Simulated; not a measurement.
## HfN (Fm-3m): pressure against volume, fitted and tested on a withheld row

The database entry behind the starting cell differs from later determinations by our own check (about 0.3 % short), so it need not match the best structure at ambient conditions.

System: HfN (Fm-3m), 1 N and 1 Hf in the cell. From the study “HfN (Fm-3m): zone-centre modes under pressure”.

Method: DFT LDA, scalar-relativistic, plane waves, PAW; PAW set soft_1. Settings shared by all rows: cutoff 420 eV. Spin-orbit coupling is left out, which can matter for the heavy elements here. The runs are without spin polarisation, although the cell has an odd electron count. The PAW files were made for PBE; the program adapts parts of them to the functional of the run, but their partial waves stay those of PBE, an approximation that was not tested in this session. Only the zone centre was solved, so an instability at another wavevector cannot show here.

Each row is one cell with its response, relaxed at fixed volume as far as symmetry leaves anything free; energies are extrapolated to zero smearing, and E0 is that at rest; shape and atoms are relaxed in each cell where symmetry leaves them free; all runs use 16×16×16 k points and Methfessel-Paxton smearing of 0.2 eV.

Computed values, one withheld:

| volume (Å³/atom) | pressure (GPa) |
| --- | --- |
| 10.035 | 39.74 |
| 10.258 | ? |
| 10.481 | 21.30 |
| 10.704 | 13.44 |
| 10.927 | 6.36 |
| 11.039 | 3.10 |
| 11.15 | 0.00 |
| 11.373 | -5.73 |
| 11.596 | -10.88 |
| 11.819 | -15.52 |

What pressure should the row at volume = 10.258 Å³/atom hold? Fit a suitable law to the other rows.

**Law.** The bulk modulus is B = −dP/d ln V, and it changes with volume, so the pressure is fitted as a parabola in u = ln(V/11.039). In symbols, P = c0 + c1 u + c2 u², with pressure in GPa.

**Fit.** Least squares on 9 rows gives c0 = 3.0558, c1 = -317.978 and c2 = 692.182.

| volume (Å³/atom) | u | computed | fit | computed − fit |
| --- | --- | --- | --- | --- |
| 10.035 | -0.095355 | 39.74 | 39.671 | 0.069 |
| 10.481 | -0.05187 | 21.30 | 21.412 | -0.112 |
| 10.704 | -0.030817 | 13.44 | 13.512 | -0.072 |
| 10.927 | -0.010198 | 6.36 | 6.370 | -0.010 |
| 11.039 | 0 | 3.10 | 3.056 | 0.044 |
| 11.15 | 0.010005 | 0.00 | -0.056 | 0.056 |
| 11.373 | 0.029808 | -5.73 | -5.807 | 0.077 |
| 11.596 | 0.049226 | -10.88 | -10.920 | 0.040 |
| 11.819 | 0.068274 | -15.52 | -15.427 | -0.093 |

At V = 11.039, where u = 0, the slope gives B = −dP/d ln V = 318 GPa. The fit crosses zero pressure at u = 0.00982, V = 11.15 Å³/atom.

**Prediction.** At volume = 10.258 Å³/atom, u = -0.073377, so the law predicts 30.115 GPa. The computed value is 30.02 GPa, 0.095 below the prediction (0.3 % of it). The row lies between fitted rows, so this is an interpolation. The miss is 1.4 times the rms residual of the fit, 0.070.

Measured cost of this study's runs, whether or not they are used above (LDA, HfN, 2 atoms, cutoff 420 eV), all on 4 threads of AMD EPYC 7B13 (Zen 3), shared host:

| run | k-mesh | runs | wall time |
| --- | --- | --- | --- |
| cell relaxation | 8×8×8 | 1 | 1.7 s |
| cell relaxation | 16×16×16 | 2 | 4.3 to 5 s each |
| DFPT phonons | 16×16×16 | 10 | 14 to 17 s each |
| SCF | 16×16×16 | 9 | 1.3 to 1.8 s each |

[Hosts, paths, dates, database ids (printed as entryN), source tags and the programs' standing remarks are cut or masked in the printed files.]
